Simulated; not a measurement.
# KCo2S2: which magnetic order is lowest, part 2 of 2

A self-consistent run ends on one state, which hangs on the start. Several orders of KCo2S2 are therefore started and their energies compared.

Plane-wave spin-polarised DFT; first run at PBEsol with U = 3.5 eV on Co d; each input names its own settings.

So far, largest site moment (μB): step 2 (run 1 (ferro ++)) 2.19; step 3 (run 2 (antiferro +−)) 2.23.

In doubt: couplings from runs with rigid moments are approximate, which bears on exchange couplings and what follows from them.

**4. Order 3, typed as antiferro q=(0,1/2,0) +−+−**

Level of this step: PBEsol with U = 3.5 eV on Co d; plane-wave spin-polarised DFT, collinear, PAW, self-consistent single point; PAW set soft_1.

Wavevectors q are in fractions of the reciprocal vectors of the first cell as typed.

To compare like with like, the orbital state of the lowest run so far is carried over.

The cell is doubled to 10 atoms to hold this order.

The input, input.yaml:

```yaml
crystal:
  lattice:
    - [-1.8366993033, 1.8366993033, 6.8277006945]
    - [3.6733986066, -3.6733986066, 13.655401389]
    - [1.8366993033, 1.8366993033, -6.8277006945]
  atoms:
    - { symbol: K, position: [0.0, 0.0, 0.0] }
    - { symbol: K, position: [0.0, 0.5, 0.0] }
    - { symbol: Co, position: [0.25, 0.375, 0.5], spin: 3.0 }
    - { symbol: Co, position: [0.25, 0.875, 0.5], spin: -3.0 }
    - { symbol: Co, position: [0.75, 0.125, 0.5], spin: 3.0 }
    - { symbol: Co, position: [0.75, 0.625, 0.5], spin: -3.0 }
    - { symbol: S, position: [0.64527043, 0.322635215, 0.0] }
    - { symbol: S, position: [0.64527043, 0.822635215, 0.0] }
    - { symbol: S, position: [0.35472957, 0.177364785, 0.0] }
    - { symbol: S, position: [0.35472957, 0.677364785, 0.0] }
magnetization:
  spin_polarized: true
kpoints:
  mp_grid: { grid: [10, 5, 10] }
hamiltonian:
  xc: pbesol
  hubbard:
    occupation_matrices:
      a1_more:
        matrix:
          - [0.9871, 0.0, 0.0, 0.0, 0.0]
          - [0.0, 0.9818, 0.0, 0.0, 0.0]
          - [0.0, 0.0, 0.9818, 0.0, 0.0]
          - [0.0, 0.0, 0.0, 0.9811, 0.0]
          - [0.0, 0.0, 0.0, 0.0, 0.9828]
      a1_less:
        matrix:
          - [0.929, 0.0, 0.0, 0.0, 0.0]
          - [0.0, 0.1721, 0.0, 0.0, 0.0]
          - [0.0, 0.0, 0.1721, 0.0, 0.0]
          - [0.0, 0.0, 0.0, 0.8772, 0.0]
          - [0.0, 0.0, 0.0, 0.0, 0.6919]
      a2_more:
        matrix:
          - [0.9886, 0.0, 0.0, 0.0, 0.0]
          - [0.0, 0.9835, 0.0, 0.0, 0.0]
          - [0.0, 0.0, 0.9835, 0.0, 0.0]
          - [0.0, 0.0, 0.0, 0.9848, 0.0]
          - [0.0, 0.0, 0.0, 0.0, 0.9896]
      a2_less:
        matrix:
          - [0.9241, 0.0, 0.0, 0.0, 0.0]
          - [0.0, 0.2958, 0.0, 0.0, 0.0]
          - [0.0, 0.0, 0.2958, 0.0, 0.0]
          - [0.0, 0.0, 0.0, 0.9499, 0.0]
          - [0.0, 0.0, 0.0, 0.0, 0.2679]
    sites:
      - { site: 2, l: d, u_eff: 3.5, starting_ns: [{ spin: up, occupation_matrix: a1_more }, { spin: down, occupation_matrix: a1_less }] }
      - { site: 3, l: d, u_eff: 3.5, starting_ns: [{ spin: up, occupation_matrix: a1_less }, { spin: down, occupation_matrix: a1_more }] }
      - { site: 4, l: d, u_eff: 3.5, starting_ns: [{ spin: up, occupation_matrix: a2_more }, { spin: down, occupation_matrix: a2_less }] }
      - { site: 5, l: d, u_eff: 3.5, starting_ns: [{ spin: up, occupation_matrix: a2_less }, { spin: down, occupation_matrix: a2_more }] }
    projectors: ortho-atomic
  pseudopotentials: { kind: paw, paw: { folder: soft_1 }, xc_functional: pbe }
scf:
  occupations: { method: fermi_dirac, width: 0.05 }
  lower_state_search: "off"
checkpoint:
  write: ground.run
  compress: false
  write_wavefunctions: false
  write_every: 100000
```

Started as:

```sh
dft run input.yaml --threads 4 --pin off --max-ram 8192MiB --backend cpu --events-out ev --progress --plain --runs-dir out
```

Numbers of over 12 decimals in the logs are rounded to 6 here.

Output:

```text
[...]
Crystal: 10 atoms, lattice volume = 184.264 Å³
Basis set: ecut = 420 eV, 3593 PW (Γ), FFT grids on a1+a3, a2+2a3, a3
Bands: 74, of which v1, the nominal top of the filled ones, is band 55 counted from 1 (54 counted from 0)
Symmetry: 2 space group operations
k-points: 141 of 500 (time reversal used)
[...]
Free energy (F): -26942.003972 eV
[...]
Internal energy: -26942.003900 eV  (E = F + TS)
E sigma→0 (E₀):  -26942.003936 eV
Entropy (-TS):   -0.000072 eV (-0.007 meV/atom)
Fermi energy:    9.271638 eV
[...]
--- Specified on-site occupations, and those of the state reported ---
  electrons in the specified blocks: 30.8408 specified, 30.8440 found
[...]
Occupation matrices written to <dir>
[key lines of the parts left out:]
SCF converged after 31 iterations
Magnetization: 0.0000 μB (55.0000 up, 55.0000 down)
```

Wall time 98 s (4 threads of Intel Xeon Platinum 8488C (Sapphire Rapids), shared host); peak memory 2.7 GiB.

Site moment by atom:

| atom | site moment (μB) |
| --- | --- |
| K1 | 0.00 |
| K2 | 0.00 |
| Co3 | 1.88 |
| Co4 | -1.88 |
| Co5 | 2.13 |
| Co6 | -2.13 |
| S7 | 0.05 |
| S8 | -0.05 |
| S9 | 0.08 |
| S10 | -0.08 |

The run ends antiferromagnetic, with moments up to 2.13 μB, 2.36 meV an atom below the first run in free energy.

**5. Run 4 (antiferro q=(0,0,1/2) +−+−)**

To compare like with like, the orbital state of the lowest run so far is carried over.

The cell is doubled to 10 atoms to hold this order.

This run holds the same structure in another cell (b 14.610 → 7.305 Å, c 7.305 → 14.610 Å).

The input, input.yaml:

```yaml
crystal:
  lattice:
    - [-1.8366993033, 1.8366993033, 6.8277006945]
    - [1.8366993033, -1.8366993033, 6.8277006945]
    - [3.6733986066, 3.6733986066, -13.655401389]
  atoms:
    - { symbol: K, position: [0.0, 0.0, 0.0] }
    - { symbol: K, position: [0.0, 0.0, 0.5] }
    - { symbol: Co, position: [0.25, 0.75, 0.25], spin: 3.0 }
    - { symbol: Co, position: [0.25, 0.75, 0.75], spin: -3.0 }
    - { symbol: Co, position: [0.75, 0.25, 0.25], spin: 3.0 }
    - { symbol: Co, position: [0.75, 0.25, 0.75], spin: -3.0 }
    - { symbol: S, position: [0.64527043, 0.64527043, 0.0] }
    - { symbol: S, position: [0.64527043, 0.64527043, 0.5] }
    - { symbol: S, position: [0.35472957, 0.35472957, 0.0] }
    - { symbol: S, position: [0.35472957, 0.35472957, 0.5] }
magnetization:
  spin_polarized: true
kpoints:
  mp_grid: { grid: [10, 10, 5] }
hamiltonian:
  xc: pbesol
  hubbard:
    occupation_matrices:
      a1_more:
        matrix:
          - [0.9702, 0.0066, 0.0, -0.0005, 0.0]
          - [0.0066, 0.9739, 0.0, 0.0047, 0.0]
          - [0.0, 0.0, 0.9791, 0.0, 0.0042]
          - [-0.0005, 0.0047, 0.0, 0.9709, 0.0]
          - [0.0, 0.0, 0.0042, 0.0, 0.965]
      a1_less:
        matrix:
          - [0.9022, 0.0967, 0.0, 0.0641, 0.0]
          - [0.0967, 0.2886, 0.0, -0.3046, 0.0]
          - [0.0, 0.0, 0.2741, 0.0, 0.2708]
          - [0.0641, -0.3046, 0.0, 0.7942, 0.0]
          - [0.0, 0.0, 0.2708, 0.0, 0.6668]
      a2_more:
        matrix:
          - [0.9801, 0.0054, 0.0, 0.0024, 0.0]
          - [0.0054, 0.981, 0.0, -0.0026, 0.0]
          - [0.0, 0.0, 0.9833, 0.0, 0.0038]
          - [0.0024, -0.0026, 0.0, 0.9806, 0.0]
          - [0.0, 0.0, 0.0038, 0.0, 0.9827]
      a2_less:
        matrix:
          - [0.9469, -0.118, 0.0, 0.0067, 0.0]
          - [-0.118, 0.2725, 0.0, 0.0625, 0.0]
          - [0.0, 0.0, 0.2464, 0.0, 0.0836]
          - [0.0067, 0.0625, 0.0, 0.964, 0.0]
          - [0.0, 0.0, 0.0836, 0.0, 0.2995]
    sites:
      - { site: 2, l: d, u_eff: 3.5, starting_ns: [{ spin: up, occupation_matrix: a1_more }, { spin: down, occupation_matrix: a1_less }] }
      - { site: 3, l: d, u_eff: 3.5, starting_ns: [{ spin: up, occupation_matrix: a1_less }, { spin: down, occupation_matrix: a1_more }] }
      - { site: 4, l: d, u_eff: 3.5, starting_ns: [{ spin: up, occupation_matrix: a2_more }, { spin: down, occupation_matrix: a2_less }] }
      - { site: 5, l: d, u_eff: 3.5, starting_ns: [{ spin: up, occupation_matrix: a2_less }, { spin: down, occupation_matrix: a2_more }] }
    projectors: ortho-atomic
  pseudopotentials: { kind: paw, paw: { folder: soft_1 }, xc_functional: pbe }
scf:
  occupations: { method: fermi_dirac, width: 0.05 }
  lower_state_search: "off"
checkpoint:
  write: ground.run
  compress: false
  write_wavefunctions: false
  write_every: 100000
```

Output:

```text
Warning: crystal.symmetry: narrowed to the stabiliser of the occupation matrices — unitary ops 8 → 1, anti-unitary 8 → 1; lowered by the specified shells (site 2, l: d), (site 3, l: d), (site 4, l: d), (site 5, l: d); largest admitted image defect 4.4e-16, smallest excluded 3.0e-1 — at a splitting's scale: the group the occupation matrices' own texture admits
[...]
SCF iter  41: F=—  HF=-26941.993167 eV  |F-HF|=—  |Δ(HF+E_count)|=   1.54e-5  Δρ=6.20e-5 (↑6.20e-5 ↓6.20e-5)  dr2=1.40e-5  dr2_m=2.02e-6  M=0.000 μB ∫|m|=8.606 μB  β_m=0.71  ethr=3.97e-9  ⟨swp⟩=3.3  Hψ=37209  notcnv=0  defer=2555
SCF iter  42: F=—  HF=-26941.993259 eV  |F-HF|=—  |Δ(HF+E_count)|=   9.21e-5  Δρ=2.97e-5 (↑2.97e-5 ↓2.97e-5)  dr2=2.45e-6  dr2_m=4.96e-7  M=0.000 μB ∫|m|=8.605 μB  β_m=0.99  ethr=3.97e-9  ⟨swp⟩=4.2  Hψ=44235  notcnv=0  defer=2555
Error: SIGTERM received: cancelled by the caller after 42 completed SCF iterations
```

The job ended after 5 min (4 threads; peak memory 4.3 GiB).

Residual by cycle:

cycle, log10 residual and a bar from the least value:
```
        1        1.1 ##############################
        5       -1.2 ####################
        8       -2.7 #############
       12       -1.9 #################
       16       -3.5 ##########
       20       -4.0 #######
       23       -3.1 ###########
       27       -4.3 ######
       31       -3.6 #########
       35       -4.5 #####
       38       -5.2 ##
       42       -5.6
```

The run was cut off at its time limit.

After 42 cycles the residual stands at 2.4e-6.

The program's message: “Error: SIGTERM received: cancelled by the caller after 42 completed SCF iterations”

**6. Order 5, typed as ferro ++**

The density is converged from the given moments; the state reached depends on that start.

An open shell under U can end in several orbital states, so this order is run again from the occupation matrices of the lowest run so far.

The input, input.yaml:

```yaml
crystal:
  lattice:
    - [-1.8366993033, 1.8366993033, 6.8277006945]
    - [1.8366993033, -1.8366993033, 6.8277006945]
    - [1.8366993033, 1.8366993033, -6.8277006945]
  atoms:
    - { symbol: K, position: [0.0, 0.0, 0.0] }
    - { symbol: Co, position: [0.25, 0.75, 0.5], spin: 3.0 }
    - { symbol: Co, position: [0.75, 0.25, 0.5], spin: 3.0 }
    - { symbol: S, position: [0.64527043, 0.64527043, 0.0] }
    - { symbol: S, position: [0.35472957, 0.35472957, 0.0] }
magnetization:
  spin_polarized: true
kpoints:
  mp_grid: { grid: [10, 10, 10] }
hamiltonian:
  xc: pbesol
  hubbard:
    occupation_matrices:
      a1_more:
        matrix:
          - [0.9702, 0.0066, 0.0, -0.0005, 0.0]
          - [0.0066, 0.9739, 0.0, 0.0047, 0.0]
          - [0.0, 0.0, 0.9791, 0.0, 0.0042]
          - [-0.0005, 0.0047, 0.0, 0.9709, 0.0]
          - [0.0, 0.0, 0.0042, 0.0, 0.965]
      a1_less:
        matrix:
          - [0.9022, 0.0967, 0.0, 0.0641, 0.0]
          - [0.0967, 0.2886, 0.0, -0.3046, 0.0]
          - [0.0, 0.0, 0.2741, 0.0, 0.2708]
          - [0.0641, -0.3046, 0.0, 0.7942, 0.0]
          - [0.0, 0.0, 0.2708, 0.0, 0.6668]
      a2_more:
        matrix:
          - [0.9801, 0.0054, 0.0, 0.0024, 0.0]
          - [0.0054, 0.981, 0.0, -0.0026, 0.0]
          - [0.0, 0.0, 0.9833, 0.0, 0.0038]
          - [0.0024, -0.0026, 0.0, 0.9806, 0.0]
          - [0.0, 0.0, 0.0038, 0.0, 0.9827]
      a2_less:
        matrix:
          - [0.9469, -0.118, 0.0, 0.0067, 0.0]
          - [-0.118, 0.2725, 0.0, 0.0625, 0.0]
          - [0.0, 0.0, 0.2464, 0.0, 0.0836]
          - [0.0067, 0.0625, 0.0, 0.964, 0.0]
          - [0.0, 0.0, 0.0836, 0.0, 0.2995]
    sites:
      - { site: 1, l: d, u_eff: 3.5, starting_ns: [{ spin: up, occupation_matrix: a1_more }, { spin: down, occupation_matrix: a1_less }] }
      - { site: 2, l: d, u_eff: 3.5, starting_ns: [{ spin: up, occupation_matrix: a2_more }, { spin: down, occupation_matrix: a2_less }] }
    projectors: ortho-atomic
  pseudopotentials: { kind: paw, paw: { folder: soft_1 }, xc_functional: pbe }
scf:
  occupations: { method: fermi_dirac, width: 0.05 }
  lower_state_search: "off"
checkpoint:
  write: ground.run
  compress: false
  write_wavefunctions: false
  write_every: 100000
```

Output:

```text
[...]
Crystal: 5 atoms, lattice volume = 92.132 Å³
Basis set: ecut = 420 eV, 1803 PW (Γ), FFT grids on a1+a3, a2+a3, a3
Bands: 37, of which v1, the nominal top of the filled ones, is band 28 counted from 1 (27 counted from 0)
Symmetry: 2 space group operations
k-points: 282 of 1000 (time reversal used)
[...]
Free energy (F): -13470.990198 eV
[...]
Internal energy: -13470.981646 eV  (E = F + TS)
E sigma→0 (E₀):  -13470.985922 eV
Entropy (-TS):   -0.008552 eV (-1.710 meV/atom)
Fermi energy:    8.825954 eV
[...]
--- Specified on-site occupations, and those of the state reported ---
  electrons in the specified blocks: 15.4220 specified, 15.4201 found
[...]
Occupation matrices written to <dir>
[key lines of the parts left out:]
SCF converged after 31 iterations
Magnetization: 4.8530 μB (29.9265 up, 25.0735 down)
```

The job ended after 88 s (4 threads; peak memory 1.7 GiB; 5.4 min of CPU time).

The program warns that the typed orbital occupations were not kept in this run.

The run ends ferromagnetic, with moments up to 2.19 μB.

It ends on the same state as the earlier run of this order.

**7. Order 6, typed as antiferro +−**

The same order again, its shells started from the orbital state of the lowest run.

Changes to input.yaml since step 6:

```diff
@@ -8,3 +8,3 @@
     - { symbol: Co, position: [0.25, 0.75, 0.5], spin: 3.0 }
-    - { symbol: Co, position: [0.75, 0.25, 0.5], spin: 3.0 }
+    - { symbol: Co, position: [0.75, 0.25, 0.5], spin: -3.0 }
     - { symbol: S, position: [0.64527043, 0.64527043, 0.0] }
@@ -49,3 +49,3 @@
       - { site: 1, l: d, u_eff: 3.5, starting_ns: [{ spin: up, occupation_matrix: a1_more }, { spin: down, occupation_matrix: a1_less }] }
-      - { site: 2, l: d, u_eff: 3.5, starting_ns: [{ spin: up, occupation_matrix: a2_more }, { spin: down, occupation_matrix: a2_less }] }
+      - { site: 2, l: d, u_eff: 3.5, starting_ns: [{ spin: up, occupation_matrix: a2_less }, { spin: down, occupation_matrix: a2_more }] }
     projectors: ortho-atomic
```

Output:

```text
[...]
Crystal: 5 atoms, lattice volume = 92.132 Å³
Basis set: ecut = 420 eV, 1803 PW (Γ), FFT grids on a1+a3, a2+a3, a3
Bands: 37, of which v1, the nominal top of the filled ones, is band 28 counted from 1 (27 counted from 0)
Symmetry: 2 space group operations
k-points: 282 of 1000 (time reversal used)
[...]
Free energy (F): -13470.823708 eV
[...]
Internal energy: -13470.819828 eV  (E = F + TS)
E sigma→0 (E₀):  -13470.821768 eV
Entropy (-TS):   -0.003880 eV (-0.776 meV/atom)
Fermi energy:    9.107492 eV
[...]
--- Specified on-site occupations, and those of the state reported ---
  electrons in the specified blocks: 15.4220 specified, 15.4330 found
[...]
Occupation matrices written to <dir>
[key lines of the parts left out:]
SCF converged after 25 iterations
Magnetization: -0.9744 μB (27.0128 up, 27.9872 down)
```

Wall time 79 s (4 threads); peak memory 1.7 GiB.

The run ends ferrimagnetic, with moments up to 2.23 μB, 33.3 meV an atom above the first run in free energy.

It lies 15.2 meV an atom below the earlier run of this order.

**8. The states side by side**

Lowest of the starts tried; no proof of the ground state. Ranking, by row:

| typed order | final state | order kept | energy over the lowest (meV an atom) | energy (meV a magnetic atom) | largest moment (μB) | net moment (μB a cell) | atoms |
| --- | --- | --- | --- | --- | --- | --- | --- |
| antiferro q=(0,1/2,0) +-+- | antiferromagnetic | yes | 0 | 0 | 2.135 | 0 | 10 |
| ferro ++ | ferromagnetic | yes | 2.358 | 5.894 | 2.188 | 4.853 | 5 |
| antiferro +- | ferrimagnetic | yes | 35.66 | 89.14 | 2.226 | -0.974 | 5 |

**9. Against a Heisenberg model**

Couplings from a run on the lowest state (rigid moments), for some of the shells:

| pair | distance (Å) | mean J (meV) | range within the shell (meV) |
| --- | --- | --- | --- |
| Co–Co | 2.60 | 8.64 | 33 |
| Co–Co | 3.67 | -2.83 | 8.0 |
| Co–Co | 5.19 | -0.525 | 1.4 |
| Co–Co | 5.81 | -0.255 | 1.7 |
| Co–Co | 6.83 | -0.0716 | 0.010 |
| Co–Co | 7.31 | -0.00340 | 0.043 |
| Co–Co | 7.35 | 0.0253 | 0.28 |
| Co–Co | 7.75 | -0.0166 | 0.029 |

With E = −Σ J e·e over ordered pairs, summed pair by pair out to 10.03 Å, the orders cost (meV a magnetic atom):

| typed order | self-consistent | from the couplings |
| --- | --- | --- |
| antiferro q=(0,1/2,0) +-+- | 0.0 | 0.0 |
| ferro ++ | 5.9 | 40.3 |
| antiferro +- | 89.1 | 104.8 |

**10. Outcome**

```
lowest state found                : antiferromagnetic (typed antiferro q=(0,1/2,0) +−+−)
largest site moment in that state : 2.13 μB
net moment a cell in that state   : 0 μB
next state                        : ferromagnetic, 5.89 meV a magnetic atom higher
```

**Reading.** Of the runs that finished, the antiferromagnetic state from the start «antiferro q=(0,1/2,0) +−+−» lies lowest, with moments up to 2.13 μB, 5.9 meV a magnetic atom below the next, a ferromagnetic state. The couplings rank the orders as the self-consistent runs do; the largest miss is 34.4 meV, on an order at 5.89 meV. Not in the ranking, since the run did not finish: «antiferro q=(0,0,1/2) +−+−». These are free energies at a smearing of 0.05 eV.

**Limits.** Only free energies at a smearing of 0.05 eV are compared; with states at the Fermi level the differences shift at zero width. Only the starts of this study were tried, which is no proof of the ground state: further patterns and wavevectors are not in the ranking. The cell is a computed entry of a database, at its computed volume; whether it is the phase that this substance takes at low temperature was not checked, so the results belong to this structure alone. The program's own search for lower states was off in the run that this rests on.

[Logs and program files are shortened in this print: banners, set-up blocks, solver, clock and traceback lines can be left out without a mark of their own.]

[Logs are printed without paths, hosts, clocks, repeated set-up lines and the standing remarks that a program may print on its own settings, such as how far it seeks lower states.]

[Hosts, paths, dates, database ids (printed as entryN), source tags and the programs' standing remarks are cut or masked in the printed files.]

[Where a cell is said to come from a database of computed structures, the database is the Materials Project.]
